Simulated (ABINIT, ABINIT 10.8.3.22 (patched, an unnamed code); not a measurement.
**A GW run on AlGaN2 (P3m1) in ABINIT, with inputs changed**

Aim: change inputs of a GW run on AlGaN2 (P3m1) and see what moves.

Main program and level: ABINIT 10.8.3.22 (patched build); LDA and many-body steps on it, plane waves.

Most raw output is cut from this account.

### 1. Set-up

It takes space group P3m1 (No. 156, trigonal). The conventional cell has a = 3.145 Å, b = 3.145 Å, c = 5.097 Å, α = 90.00°, β = 90.00°, γ = 120.00°. Nearest to Al lie 4 N at 1.89 to 1.90 Å. Nearest to Ga lie 4 N at 1.93 to 1.96 Å. Nearest to N lie 3 Al at 1.90 Å and 1 Ga at 1.96 Å. Nearest to N lie 1 Al at 1.89 Å and 3 Ga at 1.93 Å. Farther neighbours and most contacts between anions are not listed.

The cell and positions are those that the Materials Project relaxed with its own functionals (PBE, PBE+U or r2SCAN), kept fixed.

### 2. Screening, 3×3×2 mesh, 41 bands, screening to 114.3 eV

This step: ABINIT 10.8.3.22 (patched build); RPA screening on LDA, plane waves, norm-conserving pseudopotentials.

The RPA dielectric matrix is built and inverted for each q.

The input, run.abi:

```
acell 3*1.0 Angstrom
rprim 
  3.145282644058 -0.000000000015 0.000000000000
  -1.572641322016 2.723894671844 0.000000000000
  0.000000000000 0.000000000000 5.096893730000
ntypat 3
znucl 13 31 7
natom 4
typat 1 2 3 3
xred 
  0.000000000000 0.000000000000 0.999263770000
  0.666666666667 0.333333333333 0.497174210000
  0.666666666667 0.333333333333 0.111803640000
  0.000000000000 0.000000000000 0.628158390000
pp_dirpath "pseudos"
pseudos "Al.upf, Ga.upf, N.upf"
ecut 36
ngkpt 3 3 2
nshiftk 1
shiftk 0 0 0
kptopt 1
chksymbreak 0
istwfk *1
occopt 1
irdwfk 1
optdriver 3
nband 41
ecuteps 4.2
inclvkb 2
awtr 1
symchi 1
indata_prefix "in"
outdata_prefix "out"
tmpdata_prefix "tmp"
```

On the command line:

```sh
abinit run.abi > log
```

Wall time 17 s (1 MPI rank of Arm Neoverse N1, shared host); peak memory 0.15 GiB.

This step gave:

```yaml
eps_infinity_with_local_fields_on_this_mesh_along_the_program_s_q_direction: 6.600
the_same_without_local_fields: 7.122
plasma_frequency: 28.65 eV
plane_waves_in_the_screening_matrix: 135
```

Local fields lower ε∞ by 7 %. On a Γ-centred mesh this coarse the value itself is usually too large, while a short band sum pulls it down.

### 3. Base

The self-energy is evaluated for the states that the input lists, and the levels follow from it, in one-shot runs by the linearised quasiparticle equation.

This step: G0W0 on LDA, plane waves, norm-conserving pseudopotentials.

run.abi: that of step 2 with these lines changed.

```diff
@@ -25,8 +25,15 @@
 irdwfk 1
-optdriver 3
+optdriver 4
 nband 41
+gwcalctyp 0
+ecutsigx 36
+symsigma 1
+nkptgw 1
+kptgw 
+  0.0000000000 0.0000000000 0.0000000000
+bdgw 
+  12 15
 ecuteps 4.2
-inclvkb 2
-awtr 1
-symchi 1
+irdscr 1
+ppmodel 1
 indata_prefix "in"
```

On the command line:

```sh
abinit run.abi > log
```

Elapsed: 6.2 s, on 1 MPI rank; peak memory 0.16 GiB.

This step gave:

```
G0W0 gap on the points computed              : 3.795 eV
starting gap on the mesh                     : 2.921 eV
k of the valence top                         : 0, 0, 0
k of the conduction bottom                   : 0, 0, 0
Z at the valence top                         : 0.794
Z at the conduction bottom                   : 0.817
least direct G0W0 gap on the computed points : 3.795 eV
```

The gap on the mesh goes from 2.92 eV to 3.80 eV, a correction of +0.87 eV.

### 4. Smaller part of the screening matrix

run.abi: that of step 3 with these lines changed.

```diff
@@ -35,3 +35,3 @@
   12 15
-ecuteps 4.2
+ecuteps 1.1
 irdscr 1
```

On the command line:

```sh
abinit run.abi > log
```

The job ended after 4.8 s (1 MPI rank; peak memory 0.15 GiB).

This step gave:

| Property | Result |
| --- | --- |
| G0W0 gap on the points computed | 3.74 eV |
| starting gap on the mesh | 2.921 eV |
| k of the valence top | 0, 0, 0 |
| k of the conduction bottom | 0, 0, 0 |
| Z at the valence top | 0.821 |
| Z at the conduction bottom | 0.836 |
| least direct G0W0 gap on the computed points | 3.74 eV |

### 5. Exchange cutoff of one hartree

run.abi: that of step 4 with these lines changed.

```diff
@@ -28,3 +28,3 @@
 gwcalctyp 0
-ecutsigx 36
+ecutsigx 1
 symsigma 1
@@ -35,3 +35,3 @@
   12 15
-ecuteps 1.1
+ecuteps 4.2
 irdscr 1
```

On the command line:

```sh
abinit run.abi > log
```

Run time: 4.6 s. Hardware: 1 MPI rank; peak memory 0.15 GiB.

The run ended normally, though the input holds a fault or crude settings.

The fault put into this input: exchange cutoff of one hartree. It printed a gap of 3.18 eV, an artefact of the input.

### 6. The runs together

Times are wall times on 1 MPI rank of Arm Neoverse N1, shared host, good to a factor of about two. A run's time includes the screening step that it read.

```tsv
run	mesh	bands	screening cutoff (eV)	DFT gap (eV)	gap on the mesh (eV)	direct (eV)	ε∞ used	time
base	3×3×2	41	114.3	2.921	3.795	3.795	6.60	23 s
smaller part of the screening matrix	3×3×2	41	29.9	2.921	3.740	3.740	6.60	22 s
```

### 7. What came out

- base: 3.795 eV
- smaller part of the screening matrix: 3.740 eV
- known limits: not at the basis limit; exchange with frozen shells missing; no spin-orbit coupling; coarse k mesh

Smaller part of the screening matrix: −0.055 eV against base (keys changed: ecuteps). Bands and cutoff are finite, so the gap is not at the basis limit. The miss can reach some tenths of an eV and take either sign; the mesh is an error of its own. In the G0W0 runs levels were corrected at 1 k point alone, so a gap called «on the mesh» is the least over those, and an edge elsewhere would be missed. The 3×3×2 mesh is coarse for this cell, which bears on the long-range parts of exchange and screening. The norm-conserving file of at least one element keeps a d shell over frozen s and p shells of the same row. Exchange with those shells is missing from the self-energy, an error of 0.3 to 0.9 eV in cases checked, whose sign depends on which edge lies on those atoms. The many-body steps are scalar-relativistic: spin-orbit coupling is not in them.

[Paths, hosts, dates, memory and timing lines, banners, echoed tables and standing remarks are left out of the program output.]

[Logs are printed without paths, hosts, clocks, repeated set-up lines and the standing remarks that a program may print on its own settings, such as how far it seeks lower states.]

[Runs of the session that timed out or met a known fault of the program may be left out.]

[Hosts, paths, dates, database ids (printed as entryN), source tags and the programs' standing remarks are cut or masked in the printed files.]

[G0W0 gaps are taken among the corrected bands and points alone; a level outside them can change the order at an edge.]

[Where the unnamed code stands beside ABINIT at settings called matched, ABINIT's density can come from a denser mesh and the files from another edition; pairs whose starting gaps differed by over 0.03 eV were left out, so agreement reads better than it is.]
